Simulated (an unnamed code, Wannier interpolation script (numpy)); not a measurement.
# Strain and the Hall conductivities of BaZn

How sensitive is the Hall response of BaZn to the lattice?

Program: the unnamed code. Level of theory: PBEsol, plane waves, spinors with spin–orbit coupling; Wannier interpolation. Results are calculated unless marked as measured.

### 1. The starting structure

The structure is cubic, space group Pm-3m (No. 221). The conventional cell has a = 4.079 Å, b = 4.079 Å, c = 4.079 Å, α = 90.00°, β = 90.00°, γ = 90.00°. Nearest to Ba lie 8 Zn at 3.53 Å. Nearest to Zn lie 8 Ba at 3.53 Å. Farther neighbours are not listed.

The cell is taken from the Materials Project. The cell comes from a database of computed structures and need not be a phase that has been made.

### 2. Self-consistent run, the unnamed code

A spin Hall current needs spin–orbit coupling here, so the states are spinors from the start. The run fixes the density and the energy scale for the windows of the Wannier step. A path through the zone is solved too, as a test for the model.

File input.yaml:

```yaml
crystal:
  lattice:
    - [4.07851334, 0.0, 0.0]
    - [0.0, 4.07851334, 0.0]
    - [0.0, 0.0, 4.07851334]
  atoms:
    - { symbol: Ba, position: [0.0, 0.0, 0.0] }
    - { symbol: Zn, position: [0.5, 0.5, 0.5] }
kpoints:
  mp_grid: { grid: [5, 5, 5] }
  band_path:
    path:
      - [0.0, 0.0, 0.0]
      - [0.0, 0.5, 0.0]
      - [0.5, 0.5, 0.0]
      - [0.0, 0.0, 0.0]
      - [0.5, 0.5, 0.5]
      - [0.0, 0.5, 0.0]
    npoints: 15
scf:
  occupations: { method: fermi_dirac, width: 0.05 }
  n_extra_bands: 24
  max_iter: 120
hamiltonian:
  xc: pbesol
magnetization:
  noncollinear: true
  spin_orbit: true
output:
  write_bands: true
  eigenvalues: true
checkpoint:
  write: ck
```

Command:

```
dft run input.yaml --threads 4 --pin off --max-ram 9216MiB --backend cpu --events-out ev --progress --plain --runs-dir out
```

Numbers of over 12 decimals in the logs are rounded to 6 here.

Log:

```text
scf.n_extra_bands = 24 over 22 filled bands (N_el = 22.0): the run solves 46 bands
Engine: dft, x86_64-unknown-linux-gnu
Pseudopotentials: kind: paw_fr
Pseudopotential: Ba, paw_fr, valence charge 10, recommended cutoff 420 eV (normal), Ba.paw#standard-fr
Pseudopotential: Zn, paw_fr, valence charge 12, recommended cutoff 420 eV (normal), Zn.paw#standard-fr
Functional definition: PBEsol
[...]
k-point 0: bands = [... 18 lower, 2.3568, 2.3568, 8.2104, 8.2104, 8.2104, 8.2104, 11.0709, 11.0709, ... 20 higher]
  k-point 1: bands = [... 18 lower, 2.8514, 2.8514, 7.9462, 7.9462, 8.3808, 8.3808, 10.2594, 10.2594, ... 20 higher]
  k-point 2: bands = [... 18 lower, 4.0144, 4.0144, 6.2953, 6.2953, 8.7249, 8.7249, 9.4299, 9.4299, ... 20 higher]
  k-point 9: bands = [... 18 lower, 4.8957, 4.8957, 6.7546, 6.7546, 6.7776, 6.7776, 7.9936, 7.9936, ... 20 higher]
[key lines of the parts left out:]
SCF converged after 9 iterations
Magnetization: |M| = 0.0000 μB,  M = (+0.0000, +0.0000, +0.0000) μB
Free energy (F): -9148.480123 eV
Fermi energy:    7.703078 eV
```

It took 6.3 s on 4 threads of Intel Xeon Platinum 8375C at 2.90GHz (Ice Lake), shared host; peak memory 0.83 GiB.

Read from the output:

```
Fermi energy : 7.703 eV
```

The run, held to time reversal, converged; its Fermi energy lies at 7.70 eV on this program's zero.

### 3. Overlaps and projections

The dense sums are done on a tight-binding model made from this coarse mesh. The frozen window covers the Fermi energy, where the model has to be best; the outer window reaches high to give the trial orbitals states to project on.

Trial orbitals: Ba 6s, Ba 6p, Ba 5d, Zn 4s, Zn 4p and Zn 3d (36 spinor functions). The windows are counted from the Fermi energy of the run before: outer to 23.7 eV above it, frozen to 3.0 eV.

input.yaml, the sections that differ from step 2:

```yaml
kpoints:
  mp_grid: { grid: [5, 5, 5] }
checkpoint:
  read: ck
output:
  wannier:
    kmesh: [4, 4, 4]
    projections:
      - { species: Ba, l: s, shell: 6 }
      - { species: Ba, l: p, shell: 6 }
      - { species: Ba, l: d, shell: 5 }
      - { species: Zn, l: s, shell: 4 }
      - { species: Zn, l: p, shell: 4 }
      - { species: Zn, l: d, shell: 3 }
    seedname: w
    disentanglement: { window: [0.37, 31.44], frozen_window: [0.37, 10.7] }
# crystal, scf, hamiltonian, magnetization: as in step 2
```

Log:

```text
Ba: the file doesn't list 5d, so it is added from the neutral free atom; the dataset's partial waves leave at most 2.6e-5 of an orbital's norm unspanned inside its sphere
Ba: the file doesn't list 6p, so it is added from the neutral free atom; the dataset's partial waves leave at most 7.6e-5 of an orbital's norm unspanned inside its sphere
[...]
k-point 0: bands = [... 18 lower, 2.3568, 2.3568, 8.2104, 8.2104, 8.2104, 8.2104, 11.0709, 11.0709, ... 20 higher]
  k-point 1: bands = [... 18 lower, 2.8514, 2.8514, 7.9462, 7.9462, 8.3808, 8.3808, 10.2594, 10.2594, ... 20 higher]
  k-point 2: bands = [... 18 lower, 4.0144, 4.0144, 6.2953, 6.2953, 8.7249, 8.7249, 9.4299, 9.4299, ... 20 higher]
  k-point 9: bands = [... 18 lower, 4.8957, 4.8957, 6.7546, 6.7546, 6.7776, 6.7776, 7.9936, 7.9936, ... 20 higher]
[key lines of the parts left out:]
SCF converged after 3 iterations
Magnetization: |M| = 0.0000 μB,  M = (+0.0000, +0.0000, +0.0000) μB
Free energy (F): -9148.480123 eV
Fermi energy:    7.703075 eV
```

The job ended after 13 s (4 threads; peak memory 1.1 GiB; 42 s of CPU time).

The run warns that some states missed the solver's threshold; the test on the path below shows whether that reached the model.

The run wrote the overlaps, projections and energies for the next step.

### 4. Interpolation on dense meshes

The spin Berry curvature peaks sharply where spin–orbit coupling splits states near the Fermi energy, so the sum is repeated on finer meshes, and a temperature smooths the occupation step.

A script picks the subspace from the projections, lowers the spread by a short descent, and takes spin and orbital operators from the orthonormalised projections. Pairs of states closer than 0.02 eV are damped in the spin and orbital sums (the key broadening serves the optics alone). Meshes are rounded to multiples of the Wannier mesh, and the results are averaged over the point group, which imposes its zeros and equalities. The tops of the windows are set anew from the energies on the Wannier mesh. 

File berry.in:

```
seed = w
model = projections
fermi_energy = 7.70308
temperature = 300
threads = 4
electrons = 14
meshes = 24 24 24  52 52 52  76 76 76
reduce_mesh = true
outer_window = 0.37 28.39
frozen_window = 0.37 10.70
subspace_iterations = 15
spread_steps = 150
start = atomic
broadening = 0.1
bands_file = bands.tsv
path = 0 0 0  0 0.5 0  0.5 0.5 0  0 0 0  0.5 0.5 0.5  0 0.5 0
check_window = 1.5
```

Command:

```
python berry.py berry.in
```

Log:

```text
Wannier interpolation of Berry-phase quantities

 bands 88, functions 36, k-points 64 (4 4 4), neighbours 6
 states in the outer window: 64 to 78; frozen: 16 to 22
 subspace: Omega_I = 53.1596 A^2 after 15 iterations; least singular value of the projections 4.51e-02; spread descent 39 steps; share on the trial orbitals 0.9896
 total spread 82.5889 A^2
   n      centre (A)                     spread (A^2)
   1    0.0000    0.0000    0.0000     3.3447
   2    0.0000    0.0000    0.0000     3.3447
   3    0.0000    0.0000    0.0000     4.6711
   4    0.0000    0.0000    0.0000     4.6711
   5    0.0000    0.0000    0.0000     4.6716
   6    0.0000    0.0000    0.0000     4.6716
[...]
sums are averaged over 96 operations of the point group (48 with time reversal)
 Fermi level of the model for 14 electrons at 300 K: 7.6364 eV (-67 meV from the typed one)

 bands on the path within 1.5 eV of the Fermi level: miss against the run's own, r.m.s. 35.0 meV, largest 159 meV (660 levels)
 model ready after 7 s

 anomalous Hall conductivity at the Fermi level (S/cm)
   mesh            T = 0: yz          zx          xy    |  T: yz          zx          xy       seconds   points summed
   24   24   24          0.0         0.0         0.0  |         0.0         0.0         0.0       9.0     13824
   52   52   52          0.0         0.0         0.0  |         0.0         0.0         0.0       3.6      5376
   76   76   76          0.0         0.0         0.0  |         0.0         0.0         0.0       9.2     14080
 mesh 24 24 24: spin Hall z:xy x:yz y:zx     325.9     325.9     325.9; orbital    1785.2    1785.2    1785.2; Nernst   0.000   0.000   0.000
 mesh 52 52 52: spin Hall z:xy x:yz y:zx     327.0     327.0     327.0; orbital    1782.0    1782.0    1782.0; Nernst   0.000   0.000   0.000
 mesh 76 76 76: spin Hall z:xy x:yz y:zx     325.5     325.5     325.5; orbital    1782.5    1782.5    1782.5; Nernst   0.000   0.000   0.000
 largest part removed by the averaging on the shifted mesh 24 24 24 (noise of model and mesh): ahc 0, shc 15, ohc 10

 at the Fermi level, T = 300 K: states below 14.001, density of states 1.469 /eV a cell
[...]
plasma energies xx yy zz (eV):    4.753    4.753    4.753
[...]
spin Hall conductivity ((hbar/e) S/cm); rows current, columns field
   x         0.0        0.0        0.0
             0.0        0.0      325.5
             0.0     -325.5        0.0
   y         0.0        0.0     -325.5
             0.0        0.0        0.0
           325.5        0.0        0.0
   z         0.0      325.5        0.0
          -325.5        0.0        0.0
             0.0        0.0        0.0
 orbital (atom-centred) Hall conductivity ((hbar/e) S/cm); rows current, columns field
   x         0.0        0.0        0.0
             0.0        0.0     1782.5
             0.0    -1782.5        0.0
   y         0.0        0.0    -1782.5
             0.0        0.0        0.0
          1782.5        0.0        0.0
   z         0.0     1782.5        0.0
         -1782.5        0.0        0.0
             0.0        0.0        0.0
[...]
done after 29 s
```

The job ended after 30 s (4 threads; peak memory 0.35 GiB; 98 s of CPU time).

Counting electrons on the dense mesh moves the Fermi energy by -67 meV from the typed one; the mesh and smearing of the self-consistent run and the miss of the model all enter. All sums of the script use the moved value.

The model follows the run's bands within 1.5 eV of the Fermi energy to 35 meV r.m.s. and 159 meV at worst, inside the 50 and 400 meV that were set as limits.

On the meshes from coarse to fine the spin Hall component z:xy at 300 K reads 326, 327 and 326 (hbar/e) S/cm. The last step changes it by under 1 %, so at the Fermi energy the sum has settled for this model.

T = 300 K, mesh [76, 76, 76]. Table of spin Hall conductivity, z:xy = x:yz = y:zx by shift of the Fermi energy, zero at the neutral filling:

| shift of the Fermi energy (eV) | spin Hall conductivity, z:xy = x:yz = y:zx ((hbar/e) S/cm) |
| --- | --- |
| -1.50 | 2.1 |
| -1.35 | 3.9 |
| -1.20 | 7 |
| -1.05 | 5.4 |
| -0.95 | 9.1 |
| -0.80 | 17.9 |
| -0.65 | 28 |
| -0.50 | 62.4 |
| -0.35 | 265 |
| -0.20 | 314 |
| -0.05 | 322 |
| 0.00 | 326 |
| 0.05 | 330 |
| 0.20 | 348 |
| 0.35 | 384 |
| 0.50 | 493 |
| 0.65 | 444 |
| 0.80 | 35.6 |
| 0.95 | -36.8 |
| 1.05 | -39.5 |
| 1.20 | -51.4 |
| 1.35 | -198 |
| 1.50 | -63.2 |

### 5. The state with spin–orbit coupling, the unnamed code

The cell is changed (volume strain -0.060, counted from the unstrained cell), and the chain is run anew.

The cell differs from the one that the last finished run ended in (a 4.079 → 3.995 Å, b 4.079 → 3.995 Å, c 4.079 → 3.995 Å).

input.yaml, the sections that differ from step 3:

```yaml
crystal:
  lattice:
    - [3.99525501, 0.0, 0.0]
    - [0.0, 3.99525501, 0.0]
    - [0.0, 0.0, 3.99525501]
  atoms:
    - { symbol: Ba, position: [0.0, 0.0, 0.0] }
    - { symbol: Zn, position: [0.5, 0.5, 0.5] }
kpoints:
  mp_grid: { grid: [5, 5, 5] }
  band_path:
    path:
      - [0.0, 0.0, 0.0]
      - [0.0, 0.5, 0.0]
      - [0.5, 0.5, 0.0]
      - [0.0, 0.0, 0.0]
      - [0.5, 0.5, 0.5]
      - [0.0, 0.5, 0.0]
    npoints: 15
output:
  write_bands: true
  eigenvalues: true
checkpoint:
  write: ck
# scf, hamiltonian, magnetization: as in step 3
```

Command:

```
dft run input.yaml --threads 4 --pin off --max-ram 9216MiB --backend cpu --events-out ev --progress --plain --runs-dir out
```

Log:

```text
[...]
Crystal: 2 atoms, lattice volume = 63.773 Å³
Basis set: ecut = 420 eV, 1237 PW (Γ)
Bands: 46, of which v1, the nominal top of the filled ones, is band 22 counted from 1 (21 counted from 0)
Symmetry: 48 space group operations + 48 with time reversal
[...]
k-points: 10 of 125
Projection manifold: j_resolved (fully-relativistic pseudo-atomic orbitals)
[...]
k-point 0: bands = [... 18 lower, 2.8541, 2.8541, 8.7945, 8.7945, 8.7945, 8.7945, 11.8488, 11.8488, ... 20 higher]
  k-point 1: bands = [... 18 lower, 3.3947, 3.3947, 8.5973, 8.5973, 8.9713, 8.9713, 10.9837, 10.9837, ... 20 higher]
  k-point 2: bands = [... 18 lower, 4.6501, 4.6501, 6.9184, 6.9184, 9.3303, 9.3303, 10.0901, 10.0901, ... 20 higher]
  k-point 9: bands = [... 18 lower, 5.4666, 5.4666, 7.2610, 7.2610, 7.2861, 7.2861, 8.6495, 8.6495, ... 20 higher]
[key lines of the parts left out:]
SCF converged after 9 iterations
Magnetization: |M| = 0.0000 μB,  M = (+0.0000, +0.0000, +0.0000) μB
Free energy (F): -9148.492696 eV
Fermi energy:    8.321623 eV
```

It took 6 s on 4 threads; peak memory 0.81 GiB.

This step gave:

| Item | Value |
| --- | --- |
| Fermi energy | 8.322 eV |

The run, held to time reversal, converged; its Fermi energy lies at 8.32 eV on this program's zero.

### 6. Overlaps and projections

The Wannier step is made anew for this run.

Trial orbitals: Ba 6s, Ba 6p, Ba 5d, Zn 4s, Zn 4p and Zn 3d (36 spinor functions). The windows are counted from the Fermi energy of the run before: outer to 24.7 eV above it, frozen to 3.0 eV.

input.yaml, the sections that differ from step 5:

```yaml
kpoints:
  mp_grid: { grid: [5, 5, 5] }
checkpoint:
  read: ck
output:
  wannier:
    kmesh: [4, 4, 4]
    projections:
      - { species: Ba, l: s, shell: 6 }
      - { species: Ba, l: p, shell: 6 }
      - { species: Ba, l: d, shell: 5 }
      - { species: Zn, l: s, shell: 4 }
      - { species: Zn, l: p, shell: 4 }
      - { species: Zn, l: d, shell: 3 }
    seedname: w
    disentanglement: { window: [0.95, 33.06], frozen_window: [0.95, 11.32] }
# crystal, scf, hamiltonian, magnetization: as in step 5
```

Log:

```text
[...]
Crystal: 2 atoms, lattice volume = 63.773 Å³
Basis set: ecut = 420 eV, 1237 PW (Γ)
Bands: 46, of which v1, the nominal top of the filled ones, is band 22 counted from 1 (21 counted from 0)
Symmetry: 48 space group operations + 48 with time reversal
[...]
k-points: 10 of 125
Projection manifold: j_resolved (fully-relativistic pseudo-atomic orbitals)
[...]
k-point 0: bands = [... 18 lower, 2.8541, 2.8541, 8.7945, 8.7945, 8.7945, 8.7945, 11.8487, 11.8487, ... 20 higher]
  k-point 1: bands = [... 18 lower, 3.3947, 3.3947, 8.5973, 8.5973, 8.9712, 8.9712, 10.9837, 10.9837, ... 20 higher]
  k-point 2: bands = [... 18 lower, 4.6501, 4.6501, 6.9184, 6.9184, 9.3303, 9.3303, 10.0901, 10.0901, ... 20 higher]
  k-point 9: bands = [... 18 lower, 5.4666, 5.4666, 7.2610, 7.2610, 7.2861, 7.2861, 8.6495, 8.6495, ... 20 higher]
[key lines of the parts left out:]
SCF converged after 3 iterations
Magnetization: |M| = 0.0000 μB,  M = (+0.0000, +0.0000, +0.0000) μB
Free energy (F): -9148.492696 eV
Fermi energy:    8.321619 eV
```

The job ended after 12 s (4 threads; peak memory 1.1 GiB; 39 s of CPU time).

The run warns that some states missed the solver's threshold; the test on the path below shows whether that reached the model.

The run wrote the overlaps, projections and energies for the next step.

### 7. Berry-phase sums

The script again builds its own model from the overlaps and sums it.

File berry.in:

```
seed = w
model = projections
fermi_energy = 8.32162
temperature = 300
threads = 4
electrons = 14
meshes = 24 24 24  52 52 52  80 80 80
reduce_mesh = true
outer_window = 0.95 30.08
frozen_window = 0.95 11.32
subspace_iterations = 15
spread_steps = 150
start = atomic
broadening = 0.05
bands_file = bands.tsv
path = 0 0 0  0 0.5 0  0.5 0.5 0  0 0 0  0.5 0.5 0.5  0 0.5 0
check_window = 1.5
```

Command:

```
python berry.py berry.in
```

Log:

```text
Wannier interpolation of Berry-phase quantities

 bands 88, functions 36, k-points 64 (4 4 4), neighbours 6
 states in the outer window: 64 to 78; frozen: 16 to 22
 subspace: Omega_I = 52.2276 A^2 after 15 iterations; least singular value of the projections 3.85e-02; spread descent 39 steps; share on the trial orbitals 0.9885
 total spread 80.8107 A^2
   n      centre (A)                     spread (A^2)
   1    0.0000    0.0000    0.0000     3.2770
   2    0.0000    0.0000    0.0000     3.2770
   3    0.0000    0.0000    0.0000     4.5302
   4    0.0000    0.0000    0.0000     4.5302
   5    0.0000    0.0000    0.0000     4.5307
   6    0.0000    0.0000    0.0000     4.5307
[...]
sums are averaged over 96 operations of the point group (48 with time reversal)
 Fermi level of the model for 14 electrons at 300 K: 8.2534 eV (-68 meV from the typed one)

 bands on the path within 1.5 eV of the Fermi level: miss against the run's own, r.m.s. 41.1 meV, largest 183 meV (646 levels)
 model ready after 7 s

 anomalous Hall conductivity at the Fermi level (S/cm)
   mesh            T = 0: yz          zx          xy    |  T: yz          zx          xy       seconds   points summed
   24   24   24          0.0         0.0         0.0  |         0.0         0.0         0.0       9.1     13824
   52   52   52          0.0         0.0         0.0  |         0.0         0.0         0.0       3.7      5376
   80   80   80          0.0         0.0         0.0  |         0.0         0.0         0.0      11.8     18304
 mesh 24 24 24: spin Hall z:xy x:yz y:zx     337.4     337.4     337.4; orbital    1844.7    1844.7    1844.7; Nernst   0.000   0.000   0.000
 mesh 52 52 52: spin Hall z:xy x:yz y:zx     338.2     338.2     338.2; orbital    1846.4    1846.4    1846.4; Nernst   0.000   0.000   0.000
 mesh 80 80 80: spin Hall z:xy x:yz y:zx     335.2     335.2     335.2; orbital    1846.5    1846.5    1846.5; Nernst   0.000   0.000   0.000
 largest part removed by the averaging on the shifted mesh 24 24 24 (noise of model and mesh): ahc 0, shc 20, ohc 14

 at the Fermi level, T = 300 K: states below 14.001, density of states 1.412 /eV a cell
[...]
plasma energies xx yy zz (eV):    4.967    4.967    4.967
[...]
spin Hall conductivity ((hbar/e) S/cm); rows current, columns field
   x         0.0        0.0        0.0
             0.0        0.0      335.2
             0.0     -335.2        0.0
   y         0.0        0.0     -335.2
             0.0        0.0        0.0
           335.2        0.0        0.0
   z         0.0      335.2        0.0
          -335.2        0.0        0.0
             0.0        0.0        0.0
 orbital (atom-centred) Hall conductivity ((hbar/e) S/cm); rows current, columns field
   x         0.0        0.0        0.0
             0.0        0.0     1846.5
             0.0    -1846.5        0.0
   y         0.0        0.0    -1846.5
             0.0        0.0        0.0
          1846.5        0.0        0.0
   z         0.0     1846.5        0.0
         -1846.5        0.0        0.0
             0.0        0.0        0.0
[...]
done after 32 s
```

The job ended after 32 s (4 threads; peak memory 0.34 GiB; 1.8 min of CPU time).

Counting electrons on the dense mesh moves the Fermi energy by -68 meV from the typed one; the mesh and smearing of the self-consistent run and the miss of the model all enter. All sums of the script use the moved value.

The model follows the run's bands within 1.5 eV of the Fermi energy to 41 meV r.m.s. and 183 meV at worst, inside the 50 and 400 meV that were set as limits.

On the meshes from coarse to fine the spin Hall component z:xy at 300 K reads 337, 338 and 335 (hbar/e) S/cm. The last step changes it by under 1 %, so at the Fermi energy the sum has settled for this model.

[end of part 1 of 2]

[Logs and program files are shortened in this print: banners, set-up blocks, solver, clock and traceback lines can be left out without a mark of their own.]

[Logs are printed without paths, hosts, clocks, repeated set-up lines and the standing remarks that a program may print on its own settings, such as how far it seeks lower states.]

[Hosts, paths, dates, database ids (printed as entryN), source tags and the programs' standing remarks are cut or masked in the printed files.]

[Where a cell is said to come from a database of computed structures, the database is the Materials Project.]

[Lattice constants of own cells that a recipe calls measured were typed without a cited source.]
